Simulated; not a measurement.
**AlN (F-43m): Nb_Al, q = +1**

One charge state (+1) of a substitutional impurity in AlN (F-43m), run in a cell of 54 host atoms with 1 Al taken out and 1 Nb put in.

Main program and level: unnamed code; plane-wave PAW DFT, r2SCAN; relaxation and single points of a defect supercell at fixed charge in a uniform background.

### Step 1. The structure

The cell holds 54 atoms: 26 Al, 27 N and 1 Nb. Cell: a = 9.269 Å, b = 9.269 Å, c = 9.269 Å, α = 60.0°, β = 60.0°, γ = 60.0°. It derives from AlN (space group F-43m). Nearest the centre at fractional (0.333, 0.667, 0.667): Nb35 at 0.00 Å, N34 at 1.89 Å, N30 at 1.89 Å, N18 at 1.89 Å, N36 at 1.89 Å, Al23 at 3.09 Å, Al31 at 3.09 Å, Al5 at 3.09 Å. The cell carries charge +1.

As a file:

```xyz
54
Lattice="0.0000 6.5542 6.5542 6.5542 0.0000 6.5542 6.5542 6.5542 0.0000" Properties=species:S:1:pos:R:3 pbc="T T T"
Al    0.0000    0.0000    0.0000
N     1.0924    1.0924    1.0924
Al    2.1847    2.1847    0.0000
N     3.2771    3.2771    1.0924
Al    4.3695    4.3695    0.0000
N     5.4618    5.4618    1.0924
Al    2.1847    0.0000    2.1847
N     3.2771    1.0924    3.2771
Al    4.3695    2.1847    2.1847
N     5.4618    3.2771    3.2771
Al    6.5542    4.3695    2.1847
N     7.6466    5.4618    3.2771
Al    4.3695    0.0000    4.3695
N     5.4618    1.0924    5.4618
Al    6.5542    2.1847    4.3695
N     7.6466    3.2771    5.4618
Al    8.7389    4.3695    4.3695
N     9.8313    5.4618    5.4618
Al    0.0000    2.1847    2.1847
N     1.0924    3.2771    3.2771
Al    2.1847    4.3695    2.1847
N     3.2771    5.4618    3.2771
Al    4.3695    6.5542    2.1847
N     5.4618    7.6466    3.2771
Al    2.1847    2.1847    4.3695
N     3.2771    3.2771    5.4618
Al    4.3695    4.3695    4.3695
N     5.4618    5.4618    5.4618
Al    6.5542    6.5542    4.3695
N     7.6466    7.6466    5.4618
Al    4.3695    2.1847    6.5542
N     5.4618    3.2771    7.6466
Al    6.5542    4.3695    6.5542
N     7.6466    5.4618    7.6466
Nb    8.7389    6.5542    6.5542
N     9.8313    7.6466    7.6466
Al    0.0000    4.3695    4.3695
N     1.0924    5.4618    5.4618
Al    2.1847    6.5542    4.3695
N     3.2771    7.6466    5.4618
Al    4.3695    8.7389    4.3695
N     5.4618    9.8313    5.4618
Al    2.1847    4.3695    6.5542
N     3.2771    5.4618    7.6466
Al    4.3695    6.5542    6.5542
N     5.4618    7.6466    7.6466
Al    6.5542    8.7389    6.5542
N     7.6466    9.8313    7.6466
Al    4.3695    4.3695    8.7389
N     5.4618    5.4618    9.8313
Al    6.5542    6.5542    8.7389
N     7.6466    7.6466    9.8313
Al    8.7389    8.7389    8.7389
N     9.8313    9.8313    9.8313
```

Known beforehand: the electronic dielectric constant, 4.64, and the static one, 8.51, computed on the host (DFPT, PBEsol, on the r2SCAN cell), and a cell off the functional's own equilibrium shifts the ionic part.

The cell's shortest repeat is 9.3 Å.

Spin is on, and the cell's moment is fixed at 1 μB.

### Step 2. Relaxing the atoms, r2SCAN

Random displacements of about 0.05 Å break the site symmetry at the start, so that the relaxation can reach a distorted minimum if there is one. Forces are taken at one point at (¼, ¼, ¼). The cell holds 1 electron fewer than the neutral one, with a uniform background that keeps it neutral on the whole. The electron count is odd, so at least one spin is unpaired; this run locks the moment at 1 μB.

The input, qp1_M1.relax/input.yaml:

```yaml
crystal:
  lattice:
    - [0.0, 6.55418986, 6.55418986]
    - [6.55418986, 0.0, 6.55418986]
    - [6.55418986, 6.55418986, 0.0]
  atoms:
    - { symbol: Al, position: [0.0, 0.0, 0.0] }
    - { symbol: "N", position: [0.08333333, 0.08333333, 0.08333333] }
    - { symbol: Al, position: [0.0, 0.0, 0.33333333] }
    - { symbol: "N", position: [0.08333333, 0.08333333, 0.41666667] }
    - { symbol: Al, position: [0.0, 0.0, 0.66666667] }
    - { symbol: "N", position: [0.08333333, 0.08333333, 0.75] }
    - { symbol: Al, position: [0.0, 0.33333333, 0.0] }
    - { symbol: "N", position: [0.08333333, 0.41666667, 0.08333333] }
    - { symbol: Al, position: [0.0, 0.33333333, 0.33333333] }
    - { symbol: "N", position: [0.08333333, 0.41666667, 0.41666667] }
    - { symbol: Al, position: [0.0, 0.33333333, 0.66666667] }
    - { symbol: "N", position: [0.08333333, 0.41666667, 0.75] }
    - { symbol: Al, position: [0.0, 0.66666667, 0.0] }
    - { symbol: "N", position: [0.08333333, 0.75, 0.08333333] }
    - { symbol: Al, position: [0.0, 0.66666667, 0.33333333] }
    - { symbol: "N", position: [0.08333333, 0.75, 0.41666667] }
    - { symbol: Al, position: [0.0, 0.66666667, 0.66666667] }
    - { symbol: "N", position: [0.08333333, 0.75, 0.75] }
    - { symbol: Al, position: [0.33333333, 0.0, 0.0] }
    - { symbol: "N", position: [0.41666667, 0.08333333, 0.08333333] }
    - { symbol: Al, position: [0.33333333, 0.0, 0.33333333] }
    - { symbol: "N", position: [0.41666667, 0.08333333, 0.41666667] }
    - { symbol: Al, position: [0.33333333, 0.0, 0.66666667] }
    - { symbol: "N", position: [0.41666667, 0.08333333, 0.75] }
    - { symbol: Al, position: [0.33333333, 0.33333333, 0.0] }
    - { symbol: "N", position: [0.41666667, 0.41666667, 0.08333333] }
    - { symbol: Al, position: [0.33333333, 0.33333333, 0.33333333] }
    - { symbol: "N", position: [0.41666667, 0.41666667, 0.41666667] }
    - { symbol: Al, position: [0.33333333, 0.33333333, 0.66666667] }
    - { symbol: "N", position: [0.41666667, 0.41666667, 0.75] }
    - { symbol: Al, position: [0.33333333, 0.66666667, 0.0] }
    - { symbol: "N", position: [0.41666667, 0.75, 0.08333333] }
    - { symbol: Al, position: [0.33333333, 0.66666667, 0.33333333] }
    - { symbol: "N", position: [0.41666667, 0.75, 0.41666667] }
    - { symbol: Nb, position: [0.33333333, 0.66666667, 0.66666667], spin: 1.0 }
    - { symbol: "N", position: [0.41666667, 0.75, 0.75] }
    - { symbol: Al, position: [0.66666667, 0.0, 0.0] }
    - { symbol: "N", position: [0.75, 0.08333333, 0.08333333] }
    - { symbol: Al, position: [0.66666667, 0.0, 0.33333333] }
    - { symbol: "N", position: [0.75, 0.08333333, 0.41666667] }
    - { symbol: Al, position: [0.66666667, 0.0, 0.66666667] }
    - { symbol: "N", position: [0.75, 0.08333333, 0.75] }
    - { symbol: Al, position: [0.66666667, 0.33333333, 0.0] }
    - { symbol: "N", position: [0.75, 0.41666667, 0.08333333] }
    - { symbol: Al, position: [0.66666667, 0.33333333, 0.33333333] }
    - { symbol: "N", position: [0.75, 0.41666667, 0.41666667] }
    - { symbol: Al, position: [0.66666667, 0.33333333, 0.66666667] }
    - { symbol: "N", position: [0.75, 0.41666667, 0.75] }
    - { symbol: Al, position: [0.66666667, 0.66666667, 0.0] }
    - { symbol: "N", position: [0.75, 0.75, 0.08333333] }
    - { symbol: Al, position: [0.66666667, 0.66666667, 0.33333333] }
    - { symbol: "N", position: [0.75, 0.75, 0.41666667] }
    - { symbol: Al, position: [0.66666667, 0.66666667, 0.66666667] }
    - { symbol: "N", position: [0.75, 0.75, 0.75] }
  host:
    repeats: [3, 3, 3]
    atoms:
      - { symbol: Al, position: [0.0, 0.0, 0.0] }
      - { symbol: "N", position: [0.25, 0.25, 0.25] }
total_charge: 1
basis:
  ecutwfc: 500
  xc_grid: 2
hamiltonian:
  xc: r2scan
  pseudopotentials: { kind: paw, paw: { folder: soft_1 } }
kpoints:
  mp_grid: { grid: [1, 1, 1], shift: [0.25, 0.25, 0.25] }
magnetization:
  spin_polarized: true
  initial_magnetization: 1
  spin_locking: { lock_magnetization: hard }
scf:
  occupations: { method: fixed }
  max_iter: 80
output:
  forces: true
  charged_corrections:
    epsilon: 4.64
    static_epsilon: 8.51
    defect_position: [0.333333, 0.666667, 0.666667]
relax:
  f_tol: 0.02
  max_steps: 80
  random_displacement: { amplitude: 0.05, seed: 3543 }
checkpoint:
  write: "../qp1_M1.relax.run"
  compress: false
  write_wavefunctions: true
  write_every: 100000
```

Run with:

```
$ dft run input.yaml --threads 4 --pin off --max-ram 7536MiB --backend cpu --events-out ev --progress --plain --runs-dir out
```

Numbers of over 12 decimals in the logs are rounded to 6 here.

Log:

```text
[... repeated set-up lines and file paths are left out, and long positions are rounded to six places ...]
Warning: This run holds its total moment fixed (magnetization.spin_locking.lock_magnetization: hard) and mixes its density by anderson or broyden (scf.mixing.algorithm, typed or taken by auto). [...]
Engine: dft, aarch64-unknown-linux-gnu
Pseudopotentials: kind: paw
Pseudopotential: Al, paw, valence charge 3, recommended cutoff 500 eV (meta_gga), soft_1/Al.paw
Pseudopotential: N, paw, valence charge 5, recommended cutoff 500 eV (meta_gga), soft_1/N.paw
Pseudopotential: Nb, paw, valence charge 13, recommended cutoff 500 eV (meta_gga), soft_1/Nb.paw
Functional definition: r2SCAN
  parameter k0 = 0.174
  parameter k1 = 0.065
  parameter a1 = 4.9479
  exchange = r2scan_x(k0 = k0, k1 = k1, a1 = a1)
  correlation = r2scan_c
Crystal: 54 atoms, lattice volume = 563.102 Å³
Basis set: ecut = 500 eV, 14331 PW (Γ), exchange–correlation on 144×144×144 points (8 copies of the dense FFT grid, shifted against one another)
Bands: 167, of which v1, the nominal top of the filled ones, is band 113 counted from 1 (112 counted from 0)
Symmetry: 1 space group operations
k-points: 1
Non-local potential: Al, projectors of the file, l = 0: 2, l = 1: 2, l = 2: 1
Non-local potential: N, projectors of the file, l = 0: 2, l = 1: 2, l = 2: 1
Non-local potential: Nb, projectors of the file, l = 0: 3, l = 1: 2, l = 2: 2, l = 3: 1
PAW form: soft (Blöchl's): semilocal exchange-correlation on the pseudo side does not see the compensation charge
PAW frozen core: Al, regenerated for the run's functional (the file was generated under x = pbe(κ = 0.804, μ = 0.219515), c = pbe(β = 0.066725))
PAW frozen core: N, regenerated for the run's functional (the file was generated under x = pbe(κ = 0.804, μ = 0.219515), c = pbe(β = 0.066725))
PAW frozen core: Nb, regenerated for the run's functional (the file was generated under x = pbe(κ = 0.804, μ = 0.219515), c = pbe(β = 0.066725))
PAW one-centre angular grid: Al, 302 points (default); XC on 160 Gauss nodes
PAW one-centre angular grid: N, 302 points (default); XC on 160 Gauss nodes
PAW one-centre angular grid: Nb, 590 points (default); XC on 160 Gauss nodes
Initial density: superposition of atomic densities (chi_scale 0.1, normalization cell, long waves kept (reshape's long-wave potential 0.20 eV rms))
Starting moments: Σ|m| = 1 μB on 1 of 54 sites
Initial wavefunctions: pseudopotential atomic-orbital guess
Functional: x = r2scan, c = r2scan; τ floored in thin density (d = 2e-4 eV/Å³)
SCF iter   1: F=—  HF=-29123.902583 eV  |F-HF|=—  |Δ(HF+E_count)|=         —  Δρ=7.04e-2 (↑7.04e-2 ↓7.02e-2)  dr2=1.36e2  dr2_τ=3.87e0  dr2_m=2.01e-1  M=1.000 μB ∫|m|=1.084 μB  β_m=1.20  ethr=3.10e-3  ⟨swp⟩=4.5  Hψ=1088  notcnv=0  defer=100
preconditioner: auto → Resta (q_TF=auto, 2.341 Å⁻¹)  ε∞=3.4  [insulator: Δε(μ)=0.025 eV  Ē_g=14.931 eV  n_scr=112 (ndim 8)  ℏωp=23.1 eV  f_vac=0.000  ε∞_Penn≈3.4]
spin=Collinear: Resta preconditioning applied to the charge; magnetization (m = ρ↑ − ρ↓) channel mixes plain (no charge-response kernel on spin).
SCF iter   2: F=—  HF=-29096.962603 eV  |F-HF|=—  |Δ(HF+E_count)|=    2.69e1  Δρ=3.63e-2 (↑3.63e-2 ↓3.62e-2)  dr2=3.72e1  dr2_τ=3.17e-1  dr2_m=7.99e-4  M=1.000 μB ∫|m|=1.120 μB  β_m=1.20  ethr=3.10e-3  ⟨swp⟩=3.0  Hψ=590  notcnv=0  defer=104  κ⁻¹=1.0e0(r=1)
SCF iter   3: F=—  HF=-29092.392174 eV  |F-HF|=—  |Δ(HF+E_count)|=    4.57e0  Δρ=1.80e-2 (↑1.79e-2 ↓1.80e-2)  dr2=4.78e0  dr2_τ=4.91e-2  dr2_m=1.68e-3  M=1.000 μB ∫|m|=1.128 μB  β_m=1.20  ethr=3.10e-3  ⟨swp⟩=3.0  Hψ=525  notcnv=0  defer=103  κ⁻¹=6.5e-2(r=2)
SCF iter   4: F=—  HF=-29092.892814 eV  |F-HF|=—  |Δ(HF+E_count)|=   5.01e-1  Δρ=1.19e-2 (↑1.19e-2 ↓1.18e-2)  dr2=1.59e0  dr2_τ=2.36e-2  dr2_m=3.30e-4  M=1.000 μB ∫|m|=1.137 μB  β_m=1.20  ethr=2.13e-3  ⟨swp⟩=2.5  Hψ=385  notcnv=0  defer=101  κ⁻¹=7.1e-3(r=3)
SCF iter   5: F=—  HF=-29093.059494 eV  |F-HF|=—  |Δ(HF+E_count)|=   1.67e-1  Δρ=2.51e-3 (↑2.34e-3 ↓2.51e-3)  dr2=1.02e-1  dr2_τ=1.77e-3  dr2_m=2.66e-4  M=1.000 μB ∫|m|=1.143 μB  β_m=1.20  ethr=7.05e-4  ⟨swp⟩=2.0  Hψ=307  notcnv=0  defer=102  κ⁻¹=5.0e-4(r=4)
SCF iter   6: F=—  HF=-29093.076278 eV  |F-HF|=—  |Δ(HF+E_count)|=   1.68e-2  Δρ=8.64e-4 (↑8.63e-4 ↓8.64e-4)  dr2=9.57e-3  dr2_τ=1.40e-4  dr2_m=1.18e-4  M=1.000 μB ∫|m|=1.127 μB  β_m=1.20  ethr=4.52e-5  ⟨swp⟩=3.0  Hψ=474  notcnv=0  defer=105  κ⁻¹=3.9e-5(r=5)
SCF iter   7: F=—  HF=-29093.077530 eV  |F-HF|=—  |Δ(HF+E_count)|=   1.25e-3  Δρ=5.91e-4 (↑5.78e-4 ↓5.91e-4)  dr2=3.91e-3  dr2_τ=6.94e-5  dr2_m=7.26e-6  M=1.000 μB ∫|m|=1.123 μB  β_m=1.20  ethr=4.25e-6  ⟨swp⟩=2.0  Hψ=558  notcnv=0  defer=105  κ⁻¹=1.9e-5(r=6)
SCF iter   8: F=—  HF=-29093.078620 eV  |F-HF|=—  |Δ(HF+E_count)|=   1.09e-3  Δρ=2.28e-4 (↑2.28e-4 ↓2.03e-4)  dr2=5.59e-4  dr2_τ=1.21e-5  dr2_m=3.97e-5  M=1.000 μB ∫|m|=1.121 μB  β_m=1.20  ethr=1.74e-6  ⟨swp⟩=2.0  Hψ=471  notcnv=0  defer=105  κ⁻¹=3.4e-6(r=7)
SCF iter   9: F=—  HF=-29093.078931 eV  |F-HF|=—  |Δ(HF+E_count)|=   3.11e-4  Δρ=2.55e-4 (↑2.55e-4 ↓1.28e-4)  dr2=4.52e-4  dr2_τ=6.37e-6  dr2_m=3.47e-5  M=1.000 μB ∫|m|=1.122 μB  β_m=1.20  ethr=2.49e-7  ⟨swp⟩=2.0  Hψ=470  notcnv=0  defer=105  κ⁻¹=9.5e-7(r=8)
[...]
relax step   9: F+E_penalty+E_count = -29095.24053006 eV  Δ(F+E_penalty+E_count) = -3.634e-4 eV  max|allowed force component| = 1.996e-2 eV/Å  Δτ_max = 0.0077 Å  (11 SCF iters, accepted)
NSCF: frozen V_eff on 1 k-points
the band table was solved once a step of the walk had ended and its energy, with any forces and stress, was formed, with the checks that follow a solve (1967 applications of the Hamiltonian). They found nothing against the state; [...]
iter 1 solved again at ethr=4.21e-12 eV; its pass at ethr=3.10e-3 eV (dr2=9.47e-9 eV) is discarded
SCF iter   1: F=—  HF=-29095.240530 eV  |F-HF|=—  |Δ(HF+E_count)|=         —  Δρ=9.80e-7 (↑9.80e-7 ↓8.42e-7)  dr2=9.47e-9  dr2_τ=2.31e-10  dr2_m=5.99e-10  M=1.000 μB ∫|m|=1.129 μB  β_m=1.20  ethr=4.21e-12  ⟨swp⟩=1.0  Hψ=934  notcnv=0
SCF iter   2: F=-29095.240530 eV  HF=-29095.240530 eV  |F-HF|=3.29e-9  |Δ(HF+E_count)|=   4.85e-9  Δρ=8.59e-7 (↑8.59e-7 ↓6.29e-7)  dr2=7.18e-9  dr2_τ=1.08e-10  dr2_m=3.07e-10  M=1.000 μB ∫|m|=1.129 μB  ethr=4.21e-12  ⟨swp⟩=3.0  Hψ=680  notcnv=0
SCF 10 converged in 2 iterations: F = -29095.240530 eV  dr2 = 7.18e-9
NSCF: frozen V_eff on 1 k-points
the band table was solved once a step of the walk had ended and its energy, with any forces and stress, was formed, with the checks that follow a solve (1279 applications of the Hamiltonian). They found nothing against the state; [...]
SCF converged after 2 iterations
Stability not checked: this state was not tested for a lower state beside it, because the mixer in use, unlike msr1, does not test its closes by its own steps (another_mixer; see scf.mixing.algorithm and scf.lower_state_search)
Magnetization: 1.0000 μB (113.0000 up, 112.0000 down)
Absolute magnetization: 1.1323 μB (∫|ρ↑−ρ↓|, with the PAW one-centre terms)
Spin contamination: 0.0044 ħ² per cell (⟨S²⟩ above its minimum at these occupations)
Per-site moments (μB) at R_I (Å): [(8.683193529173583e-5, 0.778862), (0.000166858, 0.778038), (4.726592638683633e-6, 0.778491), [... 51 left out ...]
Free energy (F): -29095.240530 eV
Harris-Foulkes:  -29095.240530 eV  (|F-HF|=3.29e-9)
Internal energy: -29095.240530 eV  (E = F + TS)
E sigma→0 (E₀):  -29095.240530 eV
Fermi energy:    10.313857 (↑ 10.313857, ↓ 7.058973) eV
--- Per-component energies (eV) ---
  E_band       = 171.328729
  E_kinetic    = 4608.706200
  E_local      = -6973.076031  (includes V_loc(G=0)·N_el)
  E_nonlocal   = 1261.096673
  E_hartree    = 2617.834640
  E_xc         = -2716.028620
  E_vxc        = -3360.872337  (∫ρ·V_xc dr)
  E_paw        = -18959.574184  (= ΣΔE_a)
  E_vpaw       = -781.590410  (= ΣTr[D̂ρ^β])
  E_aug_tail   = -0.000136  (compensation charges beyond the density's cutoff)
  E_vtau       = 181.395540  (kinetic-family band-sum trace: ∫τ·v_τ [+ j·A + Jᵃ·Aᵃ] dr)
  E_ewald      = -8931.645582
  E_core_change = -2.553490  (= ΣΔE_core)
  E_smearing   = -0.000000  (= −TS)
  E_closure    = 0.000000  (closes the sum)
  E_deformation_potential = 17.590299  (in the stress; not in F)
  Σ components = -29095.240530   (vs F -29095.240530, Δ=0.00e0)
--- Forces (eV/Å), atoms counted from 1 ---
  atom   1  Al     0.00033919     0.00193240    -0.00060129
  atom   2  N     -0.00125051    -0.00153696    -0.00153097
  [... 2 atoms left out ...]
  atom   5  Al     0.00317991     0.00092954     0.00249201
  [... 7 atoms left out ...]
  atom  13  Al     0.00317733     0.00665400    -0.00066475
  [... 4 atoms left out ...]
  atom  18  N     -0.00768872     0.00395767     0.00066079
  [... 4 atoms left out ...]
  atom  23  Al    -0.00051972     0.00191880    -0.00366654
  [... 6 atoms left out ...]
  atom  30  N      0.00294791    -0.00445532     0.00262969
  atom  31  Al    -0.00020311     0.00239870    -0.00385194
  [... 2 atoms left out ...]
  atom  34  N     -0.00701302    -0.00637318     0.00518874
  atom  35  Nb     0.01990649     0.00437047    -0.01225308
  atom  36  N     -0.00549109    -0.00034349     0.00000675
  [... 16 atoms left out ...]
  atom  53  Al    -0.00121303     0.00218061    -0.00489881
  [... 1 atom left out ...]
  max |Σ_I F_I| component: 4.66e-3 eV/Å
--- Charged-cell corrections in eV (Makov–Payne, q = +1.000 e, ε = 8.510) ---
  F (periodic)     = -29095.240530  (uncorrected; the corrections below are reported, never added to it)
  E_corr1          = +0.295917  (monopole, q²α_M/2εL)
  F Makov-Payne    = -29094.944613  (F + E_corr1; no measured alignment; for a localised charge, not one spread in a band: unchecked)
  no potential alignment in this run, which stands beside a crystal: run the host's input off dft write-host-input, and read the two finished runs by dft place-levels (neither reads a slab, a wire or a sheet, whose cell leaves a vacuum)
--- Band table (eV) ---
  k-point 0 ↑: bands = ["-47.9718", "-23.6746", "-23.5843", "-23.5717", [... 159 left out ...] "18.4825", "18.4890", "18.5882", "18.5904"]
  k-point 0 ↓: bands = ["-47.4004", "-23.4745", "-22.6903", "-22.6723", [... 159 left out ...] "18.5079", "18.5362", "18.6108", "18.6369"]
--- Relaxed structure (9 steps of the walk, 8 accepted, 0 SCFs on fresh bases) ---
  F+E_penalty+E_count = -29095.24053006 eV   max|allowed force component| = 1.996e-2 eV/Å
  atoms:
    - { symbol: Al, position: [-0.000837, 8.31707405486217e-5, 0.000811] }
    - { symbol: N, position: [0.083258, 0.083238, 0.084033] }
    [... 2 atoms left out ...]
    - { symbol: Al, position: [-0.004181, 0.006287, 0.666183] }
    [... 7 atoms left out ...]
    - { symbol: Al, position: [-0.004653, 0.666582, 0.004651] }
    [... 4 atoms left out ...]
    - { symbol: N, position: [0.068752, 0.756051, 0.752956] }
    [... 4 atoms left out ...]
    - { symbol: Al, position: [0.332985, 0.002743, 0.667185] }
    [... 6 atoms left out ...]
    - { symbol: N, position: [0.423322, 0.401331, 0.757538] }
    - { symbol: Al, position: [0.331387, 0.665254, 0.005975] }
    [... 2 atoms left out ...]
    - { symbol: N, position: [0.419096, 0.756306, 0.402166] }
    - { symbol: Nb, position: [0.332818, 0.663786, 0.665329] }
    - { symbol: N, position: [0.421647, 0.750435, 0.755770] }
    [... 16 atoms left out ...]
    - { symbol: Al, position: [0.672001, 0.665250, 0.665485] }
    [... 1 atom left out ...]
```

Run time: 3.8 min. Hardware: 4 threads of Arm Neoverse V1, shared host; peak memory 1.9 GiB; 15 min of CPU time.

Step by step:

```csv
step,energy less that of the first step (eV),largest force component (eV/Å)
1,0.0000,2.7653
2,-1.6842,1.3604
3,-2.1403,0.7277
4,-2.1392,0.4125
5,-2.1542,0.2045
6,-2.1593,0.0893
7,-2.1595,0.0687
8,-2.1611,0.0361
9,-2.1615,0.0200
```

Relaxation step 4 was tried and not accepted.

The atoms that moved most (Å, from the sites as typed, ahead of the random displacement, the mean shift of all atoms taken out):

```
atom      dx      dy      dz  length
 N30  -0.052   0.092  -0.053   0.118
 N34  -0.054  -0.080   0.061   0.115
 N18   0.058  -0.078  -0.052   0.110
 N36   0.040   0.069   0.039   0.089
Al33  -0.042  -0.041  -0.014   0.060
Al47  -0.039   0.039   0.019   0.058
Al25   0.020   0.038  -0.039   0.058
Al17  -0.014  -0.038  -0.040   0.057
```

The largest force component ends at 0.0200 eV/Å, within the tolerance of 0.02 eV/Å. The energy fell by 2.16 eV, counted from the randomly displaced start.

Neighbours of Nb35 at the end:

| atom | distance (Å) |
| --- | --- |
| N30 | 1.987 |
| N34 | 1.992 |
| N18 | 1.999 |
| N36 | 2.013 |
| Al29 | 3.106 |
| Al33 | 3.119 |
| Al17 | 3.123 |
| Al51 | 3.126 |
| Al47 | 3.134 |
| Al13 | 3.137 |
| Al25 | 3.141 |
| Al21 | 3.145 |
| Al5 | 3.150 |
| Al23 | 3.151 |
| Al53 | 3.151 |
| Al31 | 3.158 |

[end of part 1 of 2]

[Logs are printed without paths, hosts, clocks, repeated set-up lines and the standing remarks that a program may print on its own settings, such as how far it seeks lower states.]

[Hosts, paths, dates, database ids (printed as entryN), source tags and the programs' standing remarks are cut or masked in the printed files.]

[A defect's name tells the site on which it was built; relaxed atoms can leave that site.]

[For some hosts the program warned that the k-mesh of the response run may be too coarse for force constants and the static dielectric constant; such warnings are not shown here.]
